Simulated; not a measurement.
**Sharvin conductance of Ta (Im-3m)**

Is Ta (Im-3m) a good ballistic conductor?

Program: an electronic-structure code. Level of theory: plane-wave DFT, PBE, PAW files; ballistic transport by layer matching (Landauer), zero bias. Results are calculated unless marked as measured.

Most raw output is cut from this account.

## Step 1: The starting structure

The structure is cubic, space group Im-3m (No. 229). The conventional cell has a = 3.303 Å, b = 3.303 Å, c = 3.303 Å, α = 90.00°, β = 90.00°, γ = 90.00°. Nearest to Ta lie 8 Ta at 2.86 Å.

## Step 2: Ground state

A single point of the primitive cell comes first: the pressure and the density of states show where the cell and the Fermi level stand, and the states by energy give velocity sums over the whole Fermi surface.

input.yaml reads:

```yaml
crystal:
  lattice:
    - [-1.65128, 1.65128, 1.65128]
    - [1.65128, -1.65128, 1.65128]
    - [1.65128, 1.65128, -1.65128]
  atoms:
    - { symbol: Ta, position: [0.0, 0.0, 0.0] }
hamiltonian:
  xc: pbe
scf:
  occupations: { method: fermi_dirac, width: 0.1 }
kpoints:
  mp_grid: { grid: [17, 17, 17] }
output:
  states_by_energy: { minimum_broadening: 0.025 }
  dos: { projected: false, e_range: [-8, 6], de: 0.05 }
  forces: true
  stress: true
  write_potential: true
  write_density: true
  volumetric_format: npy
  elf: true
```

The run is started by

```sh
dft run input.yaml --threads 4 --pin off --max-ram 15360MiB --backend cpu --events-out ev --progress --plain --runs-dir out
```

It took 20 s on 4 threads of AMD EPYC 9R45, shared host; peak memory 0.92 GiB; 75 s of CPU time.

Numbers from this step:

| Quantity | Value |
| --- | --- |
| free energy | -9932.2704 eV |
| energy at zero smearing | -9932.2490 eV |
| Fermi energy | 18.65 eV |
| pressure | 3.200 GPa |

The density of states has structure finer than the step of the table below, so its rows give means over 0.25 eV, whole bins alone (the curve runs from -8 to 4.6 eV). Peaks (eV: height): -2.900: 1.25, -1.400: 2.83, -0.250: 2.17.

Cut short of the highest computed levels, where the bands run out. The density of states by energy, zero at the Fermi level; means over each step:

energy (eV), density of states (states/eV a cell) and a bar:
```
    -7.75       0.02 
    -7.50       0.04 
    -7.25       0.05 
    -7.00       0.06 #
    -6.75       0.08 #
    -6.50       0.09 #
    -6.25       0.10 #
    -6.00       0.11 #
    -5.75       0.13 ##
    -5.50       0.15 ##
    -5.25       0.17 ##
    -5.00       0.20 ###
    -4.75       0.25 ###
    -4.50       0.35 #####
    -4.25       0.61 #########
    -4.00       0.64 #########
    -3.75       0.68 ##########
    -3.50       0.78 ###########
    -3.25       0.88 #############
    -3.00       1.10 ################
    -2.75       1.06 ###############
    -2.50       0.65 #########
    -2.25       0.42 ######
    -2.00       0.36 #####
    -1.75       0.43 ######
    -1.50       2.05 ##############################
    -1.25       1.82 ###########################
    -1.00       1.39 ####################
    -0.75       1.30 ###################
    -0.50       1.47 ######################
    -0.25       1.95 #############################
     0.00       1.36 ####################
     0.25       1.00 ###############
     0.50       0.80 ############
     0.75       0.42 ######
     1.00       0.31 ####
     1.25       0.28 ####
     1.50       0.27 ####
     1.75       0.36 #####
     2.00       0.59 ########
     2.25       0.69 ##########
     2.50       0.75 ###########
     2.75       0.81 ############
     3.00       0.87 #############
     3.25       1.04 ###############
     3.50       1.11 ################
     3.75       1.14 #################
     4.00       1.15 #################
     4.25       1.04 ###############
```

Valence density in the ac plane of the conventional cell at fractional y = 0.000, with atoms of Ta within 0.2 Å of it. It is the smooth field of the valence electrons, not physical close to the nuclei.

Ten even steps from '0' (0.2 e/Å³) to '9' (4.4 e/Å³), each cell a mean:
```
99831000001599
98620000001379
54210000000135
11000000000011
00000000000000
00000000000000
00000000000000
00000000000000
00000000000000
10000000000001
43200000000123
87520000000268
99730000001489
79841000001599
```
Columns run along a (3.3 Å), rows up along c (3.3 Å), edges of the conventional cell, whose origin can differ from the input's. Atoms in or near the plane, at fractional coordinates: Ta at (0.00, 0.00).

Electrostatic potential energy in the ac plane of the conventional cell at fractional y = 0.000, with atoms of Ta within 0.2 Å of it. With pseudopotentials it is smooth inside the atoms' cores, unlike the true potential.

Ten even steps from '0' (-58 eV) to '9' (21 eV), each cell a mean:
```
00357999987520
12468999997632
45679999998765
77889999999877
88999999999998
99999999999999
99999999999999
99999999999999
99999999999999
77899999999987
56789999998765
23578999998643
00367999987520
00257999987410
```
Columns run along a (3.3 Å; values clipped at the 3rd and 97th percentile), rows up along c (3.3 Å), edges of the conventional cell, whose origin can differ from the input's. Atoms in or near the plane, at fractional coordinates: Ta at (0.00, 0.00).

ELF in the ac plane of the conventional cell at fractional y = 0.000, with atoms of Ta within 0.2 Å of it. It is the smooth field of the valence electrons, not physical close to the nuclei.

Ten even steps from '0' (0.09) to '9' (0.69), each cell a mean:
```
26972145313895
89962256422799
98632467632478
43223567653223
11235666665321
33466665666643
45677655567765
34566655666654
11346666665421
32224667653222
87522467632367
99852356422699
47972145313896
04983134314982
```
Columns run along a (3.3 Å), rows up along c (3.3 Å), edges of the conventional cell, whose origin can differ from the input's. Atoms in or near the plane, at fractional coordinates: Ta at (0.00, 0.00).

The pressure of 3.2 GPa shows that this functional would expand the cell, by an amount that the stiffness sets; the lattice is kept as given.

## Step 3: Current along the normal of (100)

The cell is set up so that its first two vectors span the (100) plane. A perfect crystal passes every channel, so the count of right-moving states at the Fermi level is the result. The mesh across the current, 26×26, is finer than the density's, because channels open and close sharply across the zone. Energies from -0.27 to 0.27 eV in steps of 0.036 eV cover the slope of the Fermi function at 300 K, so the program can form a conductance.

System of this step: Ta. It takes space group Im-3m (No. 229, cubic). Conventional cell: a = 3.303 Å, b = 3.303 Å, c = 3.303 Å, α = 90.00°, β = 90.00°, γ = 90.00°. Ta has 8 Ta at 2.86 Å nearest. built on the (1 0 0) plane.

input.yaml reads:

```yaml
crystal:
  lattice:
    - [3.30256, 0.0, 0.0]
    - [0.0, 3.30256, 0.0]
    - [0.0, 0.0, 3.30256]
  atoms:
    - { symbol: Ta, position: [0.0, 0.0, 0.0] }
    - { symbol: Ta, position: [0.5, 0.5, 0.5] }
hamiltonian:
  xc: pbe
scf:
  occupations: { method: fermi_dirac, width: 0.1 }
kpoints:
  mp_grid: { grid: [12, 12, 12] }
output:
  transmission:
    leads: [[0, 0]]
    kmesh: [26, 26]
    e_range: [-0.27, 0.27]
    de: 0.036
```

It took 21 s on 4 threads; peak memory 0.43 GiB.

Numbers from this step:

```
free energy                                : -19864.5383 eV
energy at zero smearing                    : -19864.4945 eV
cell area                                  : 10.91 Å²
ballistic conductance of the lead          : 1.79e15 S/m²
estimated errors of the lead's conductance : 0, 2.9, 1.3 % (band edges, k-mesh, distance from neutral)
lead conductance per cell                  : 2.514 G₀
```

Per spin. Table of open channels, zone mean, lead by energy, zero at the Fermi level:

```tsv
energy (eV)	open channels, zone mean, lead
-0.270	3.05
-0.234	3.00
-0.198	2.93
-0.162	2.82
-0.126	2.79
-0.090	2.69
-0.054	2.59
-0.018	2.54
0.018	2.48
0.054	2.43
0.090	2.35
0.126	2.26
0.162	2.21
0.198	2.19
0.234	2.10
0.270	2.01
```

Open channels over k1 and k2. At -0.0180 eV from the Fermi level (the log's summary may quote the solved energy on the other side of it).

Ten even steps from '0' (0.00) to '9' (5.00):
```
44444244688888888864424444
44444204668888888664024444
44442202668999998662022444
44422022269999999622202244
42220222246999996422220222
44002222446666666442222004
44422224446666666444222244
46662244466666666644422666
88666444666666666664446668
88889666666222226666669888
88899966662222222666699988
88899966662222222666699988
88899966662222222666699988
88899966662222222666699988
88899966662222222666699988
88889666666222226666669888
88666444666666666664446668
46662244466666666644422666
44422224446666666444222244
44002222446666666442222004
42220222246999996422220222
44422022269999999622202244
44442202668999998662022444
44444204668888888664024444
44444244688888888864424444
44444444488888888844444444
```
Columns: k1 (b1) from -0.5 to 0.462; rows upwards: k2 (b2) from -0.5 to 0.462.

K parallel (0, 0); listed up to 1.5 Å⁻¹. Table of Im kz of the slowest decaying states by energy, zero at the Fermi level:

```tsv
energy (eV)	decay 1 (Å⁻¹)	decay 2 (Å⁻¹)	decay 3 (Å⁻¹)	decay 4 (Å⁻¹)
-0.270	0.367	0.568	0.575	0.967
-0.234	0.367	0.559	0.565	0.964
-0.198	0.368	0.550	0.555	0.960
-0.162	0.369	0.541	0.544	0.956
-0.126	0.370	0.531	0.533	0.952
-0.090	0.371	0.521	0.522	0.948
-0.054	0.372	0.510	0.511	0.945
-0.018	0.372	0.499	0.501	0.941
0.018	0.373	0.487	0.490	0.937
0.054	0.374	0.474	0.478	0.933
0.090	0.374	0.461	0.466	0.929
0.126	0.375	0.448	0.454	0.925
0.162	0.375	0.435	0.441	0.921
0.198	0.376	0.421	0.427	0.917
0.234	0.376	0.406	0.413	0.913
0.270	0.377	0.391	0.397	0.909
```

The program's largest error estimate for it is 2.9 %, from the k-mesh.

By hand: G/A = G0 N/A = 7.748×10⁻⁵ S × 2.514 / 10.91×10⁻²⁰ m² = 1.79×10¹⁵ S/m², with N the thermal mean of the channels per spin.

## Step 4: Current along the normal of (110)

The cell is set up so that its first two vectors span the (110) plane. A perfect crystal passes every channel, so the count of right-moving states at the Fermi level is the result.

This run holds the same structure in another cell (a 3.303 → 2.860 Å, b 3.303 → 2.860 Å, c 3.303 → 4.671 Å, γ 90.0 → 109.5°).

input.yaml reads:

```yaml
crystal:
  lattice:
    - [2.8601008575, 0.0, 0.0]
    - [-0.9533669525, 2.6965289483, 0.0]
    - [0.0, 0.0, 4.6705251426]
  atoms:
    - { symbol: Ta, position: [0.0, 0.0, 0.0] }
    - { symbol: Ta, position: [0.5, 0.5, 0.5] }
hamiltonian:
  xc: pbe
scf:
  occupations: { method: fermi_dirac, width: 0.1 }
kpoints:
  mp_grid: { grid: [15, 15, 9] }
output:
  transmission:
    leads: [[0, 0]]
    kmesh: [30, 30]
    e_range: [-0.27, 0.27]
    de: 0.036
```

Run time: 42 s. Hardware: 4 threads; peak memory 0.48 GiB; 1.9 min of CPU time.

This step gave:

```yaml
fermi_energy: 18.66 eV
cell_area: 7.712 Å²
ballistic_conductance_of_the_lead: 1.74e15 S/m²
estimated_errors_of_the_lead_s_conductance: 0, 3.7, 1.5 % (band edges, k-mesh, distance from neutral)
lead_conductance_per_cell: 1.732 G₀
```

Per spin. The open channels, zone mean, lead by energy, zero at the Fermi level:

```tsv
energy (eV)	open channels, zone mean, lead
-0.270	2.07
-0.234	2.05
-0.198	1.99
-0.162	1.95
-0.126	1.83
-0.090	1.82
-0.054	1.79
-0.018	1.76
0.018	1.73
0.054	1.64
0.090	1.60
0.126	1.54
0.162	1.52
0.198	1.49
0.234	1.44
0.270	1.37
```

Open channels over k1 and k2. At -0.0180 eV from the Fermi level (the log's summary may quote the solved energy on the other side of it).

Ten even steps from '_' (0.00) to '@' (3.93), each cell a mean:
```
++++++++++++::::::++__--++++++++++++++++##::::::::++++++++++
++++++++++++::::::++::__++++++++++++++####++::::::++++++++++
++++++++++++::::::++++__..====++++++########::::::--==++++++
============::::::==++..______------++++++::::::::::::======
::::::::::::::::::::++++__________..::::::::::::::::::::::::
::::::::::::::::**==##%%%%================::::::::::----::::
------++++++----******++++****####****++++++--::::==####====
++--__......++++@@++++++**############**++++++::::########++
++++====..______@@++++####################++++::::####++++++
++++++++++______++++######################**++..__++++++++++
++++++++++--____++**########################++____++++++++++
++++++++++++____++**######################++++______++++++++
++++++++****..::++++####################**++##______::++++++
++++########::::++++++################++++++@@====____....==
==++++####++::::==++++++****####****++++++****====++++++....
::::::====::::::::--++++++++****++++%%%%##++**::::----------
::::::::::::::::::::::::::::________..++++::--::::::::::::::
--------::::::::::::======::::::______--++--::::::----------
++++++++==::::::::++######++++++----____++++::::::++++++++++
++++++++++==::::::**####++++++++++++==__==++::::::++++++++++
++++++++++++::::::::##**++++++++++++++::__++::::::++++++++++
++++++++++++::::::::++++++++++++++++++++----::::::++++++++++
```
Columns: k1 (b1) from -0.5 to 0.467; rows upwards: k2 (b2) from -0.5 to 0.467.

K parallel (0, 0); listed up to 1.5 Å⁻¹. The Im kz of the slowest decaying states by energy, zero at the Fermi level:

```tsv
energy (eV)	decay 1 (Å⁻¹)	decay 2 (Å⁻¹)	decay 3 (Å⁻¹)	decay 4 (Å⁻¹)
-0.270	0.105	0.400	0.793	1.19
-0.234	0.0849	0.393	0.785	1.18
-0.198	0.0567	0.386	0.777	1.18
-0.162	0.378	0.768	1.18	-
-0.126	0.371	0.760	1.17	-
-0.090	0.363	0.751	1.17	-
-0.054	0.355	0.742	1.17	-
-0.018	0.347	0.733	1.16	-
0.018	0.338	0.724	1.16	-
0.054	0.330	0.714	1.16	-
0.090	0.321	0.705	1.15	-
0.126	0.312	0.694	1.15	-
0.162	0.302	0.684	1.15	-
0.198	0.292	0.673	1.14	-
0.234	0.282	0.662	1.14	-
0.270	0.272	0.651	1.13	-
```

The ballistic conductance of the lead is 1.7e15 S/m², 2.6 % under the 1.8e15 S/m² of the last finished run, within the error estimates, leads' steps apart, of 2.9 and 3.7 %.

## Step 5: Current along the normal of (111)

The cell is set up so that its first two vectors span the (111) plane. A perfect crystal passes every channel, so the count of right-moving states at the Fermi level is the result.

System of this step: Ta. It takes space group Im-3m (No. 229, cubic). Conventional cell: a = 3.303 Å, b = 3.303 Å, c = 3.303 Å, α = 90.00°, β = 90.00°, γ = 90.00°. Ta has 8 Ta at 2.86 Å nearest. built on the (1 1 1) plane.

input.yaml reads:

```yaml
crystal:
  lattice:
    - [4.6705251426, 0.0, 0.0]
    - [-2.3352625713, 4.0447934225, 0.0]
    - [0.0, 0.0, 2.8601008575]
  atoms:
    - { symbol: Ta, position: [0.0, 0.0, 0.0] }
    - { symbol: Ta, position: [0.3333333333, 0.6666666667, 0.3333333333] }
    - { symbol: Ta, position: [0.6666666667, 0.3333333333, 0.6666666667] }
hamiltonian:
  xc: pbe
scf:
  occupations: { method: fermi_dirac, width: 0.1 }
kpoints:
  mp_grid: { grid: [10, 10, 14] }
output:
  transmission:
    leads: [[0, 0]]
    kmesh: [20, 20]
    e_range: [-0.27, 0.27]
    de: 0.036
```

Run time: 78 s. Hardware: 4 threads; peak memory 0.58 GiB.

This step gave:

```
free energy                                : -29796.8115 eV
energy at zero smearing                    : -29796.7483 eV
cell area                                  : 18.89 Å²
ballistic conductance of the lead          : 1.73e15 S/m²
estimated errors of the lead's conductance : 0, 2.8, 1.7 % (band edges, k-mesh, distance from neutral)
lead conductance per cell                  : 4.208 G₀
```

Per spin. The open channels, zone mean, lead by energy, zero at the Fermi level:

```tsv
energy (eV)	open channels, zone mean, lead
-0.270	5.03
-0.234	5.08
-0.198	4.97
-0.162	4.84
-0.126	4.66
-0.090	4.48
-0.054	4.33
-0.018	4.27
0.018	4.15
0.054	4.10
0.090	3.89
0.126	3.79
0.162	3.71
0.198	3.64
0.234	3.55
0.270	3.37
```

Open channels over k1 and k2. At -0.0180 eV from the Fermi level (the log's summary may quote the solved energy on the other side of it).

Ten even steps from '_' (3.00) to '@' (6.00):
```
----****--****--****----------____------
--**********@@**********--------__------
--**********@@@@**********------____----
----**********__**********----__________
**************____**************__----__
--**@@@@******______******@@@@**--------
----**@@____________________@@**--------
--********__________________********----
--**********________________**********--
----**********______________**********--
----**********________________**********
------********__________________********
----------**@@____________________@@**--
----------**@@@@******______******@@@@**
**__----__**************____************
--__________----**********__**********--
------____------**********@@@@**********
--------__--------**********@@**********
--------____----------****--****--****--
----------**------------------**--------
```
Columns: k1 (b1) from -0.5 to 0.45; rows upwards: k2 (b2) from -0.5 to 0.45.

K parallel (0, 0); listed up to 1.5 Å⁻¹. Im kz of the slowest decaying states against energy, zero at the Fermi level:

```tsv
energy (eV)	decay 1 (Å⁻¹)	decay 2 (Å⁻¹)	decay 3 (Å⁻¹)	decay 4 (Å⁻¹)
-0.270	0.243	0.373	0.398	1.04
-0.234	0.248	0.366	0.406	1.03
-0.198	0.252	0.359	0.414	1.03
-0.162	0.256	0.352	0.422	1.02
-0.126	0.259	0.344	0.430	1.01
-0.090	0.263	0.337	0.437	1.00
-0.054	0.267	0.329	0.444	0.998
-0.018	0.270	0.321	0.451	0.990
0.018	0.274	0.313	0.458	0.983
0.054	0.277	0.305	0.464	0.976
0.090	0.280	0.297	0.470	0.968
0.126	0.283	0.288	0.476	0.961
0.162	0.279	0.286	0.482	0.953
0.198	0.270	0.289	0.487	0.945
0.234	0.261	0.292	0.493	0.937
0.270	0.251	0.295	0.498	0.929
```

The ballistic conductance of the lead is 1.7e15 S/m², 0.79 % under the 1.7e15 S/m² of the last finished run, within the error estimates, leads' steps apart, of 3.7 and 2.8 %.

## Step 6: Figures of merit

This step: plane-wave DFT, PBE, PAW files; ballistic transport by layer matching (Landauer), zero bias; Drude sums at 300 K from the states by energy.

Numbers from this step:

* neutral level: -0.01962 eV from the run's Fermi level
* DOS at the Fermi level: 1.288 states/eV a cell
* DOS at the Fermi level per atom: 1.288 states/eV an atom
* plasma energies: 8.869, 8.869, 8.869 eV
* r.m.s. Fermi speed: 648796 m/s
* resistivity × relaxation time, principal values: 6.22e-22, 6.22e-22, 6.22e-22 Ω m s
* resistivity × relaxation time: 6.22e-22 Ω m s

Conductivity over relaxation time, 300 K, Cartesian axes of the cell (S/(m s)):

```
1607609999999999934464                  -3071                   3071
                 -3071 1607609999999999934464                   3071
                  3071                   3071 1607609999999999934464
```

The density of states, thermal kernel of 300 K by energy, zero at the neutral level; read off at these points:

```tsv
energy (eV)	density of states, thermal kernel of 300 K (states/eV a cell)
-1.50	2.03
-1.40	2.47
-1.35	2.30
-1.20	1.63
-1.05	1.38
-0.95	1.32
-0.80	1.33
-0.65	1.38
-0.50	1.46
-0.35	1.95
-0.30	2.05
-0.20	1.80
-0.05	1.38
0.00	1.29
0.05	1.21
0.20	1.04
0.35	0.915
0.50	0.814
0.65	0.676
0.80	0.382
0.95	0.340
1.05	0.326
1.20	0.313
1.35	0.307
1.50	0.305
```

Table of squared plasma energy, xx = yy = zz by chemical potential, zero at the neutral level:

```tsv
chemical potential (eV)	squared plasma energy, xx = yy = zz (eV²)
-1.50	33.4
-1.40	40.0
-1.35	42.4
-1.25	45.4
-1.20	46.6
-1.10	48.6
-1.00	50.8
-0.95	52.0
-0.85	54.5
-0.75	56.3
-0.70	56.9
-0.60	57.1
-0.55	57.1
-0.45	60.8
-0.35	70.8
-0.30	75.4
-0.20	80.2
-0.10	80.4
-0.05	79.7
0.00	78.7
0.05	77.4
0.10	75.9
0.20	72.4
0.30	68.2
0.35	66.0
0.45	61.0
0.55	55.4
0.60	52.4
0.70	46.8
0.75	44.8
0.85	41.9
0.95	39.7
1.00	38.9
1.10	37.5
1.20	36.6
1.25	36.4
1.35	36.2
1.40	36.3
1.50	37.0
```

The last column is rho x lambda for a spherical Fermi surface alone. Sharvin, by row:

```tsv
run	G per area (S/m²)	0.75 / (G per area) (Ω m²)
hkl100	1.79e15	4.20e-16
hkl110	1.74e15	4.31e-16
hkl111	1.73e15	4.35e-16
```

(Continued in part 2 of 2.)

[Logs are printed without paths, hosts, clocks, repeated set-up lines and the standing remarks that a program may print on its own settings, such as how far it seeks lower states.]

[Hosts, paths, dates, database ids (printed as entryN), source tags and the programs' standing remarks are cut or masked in the printed files.]
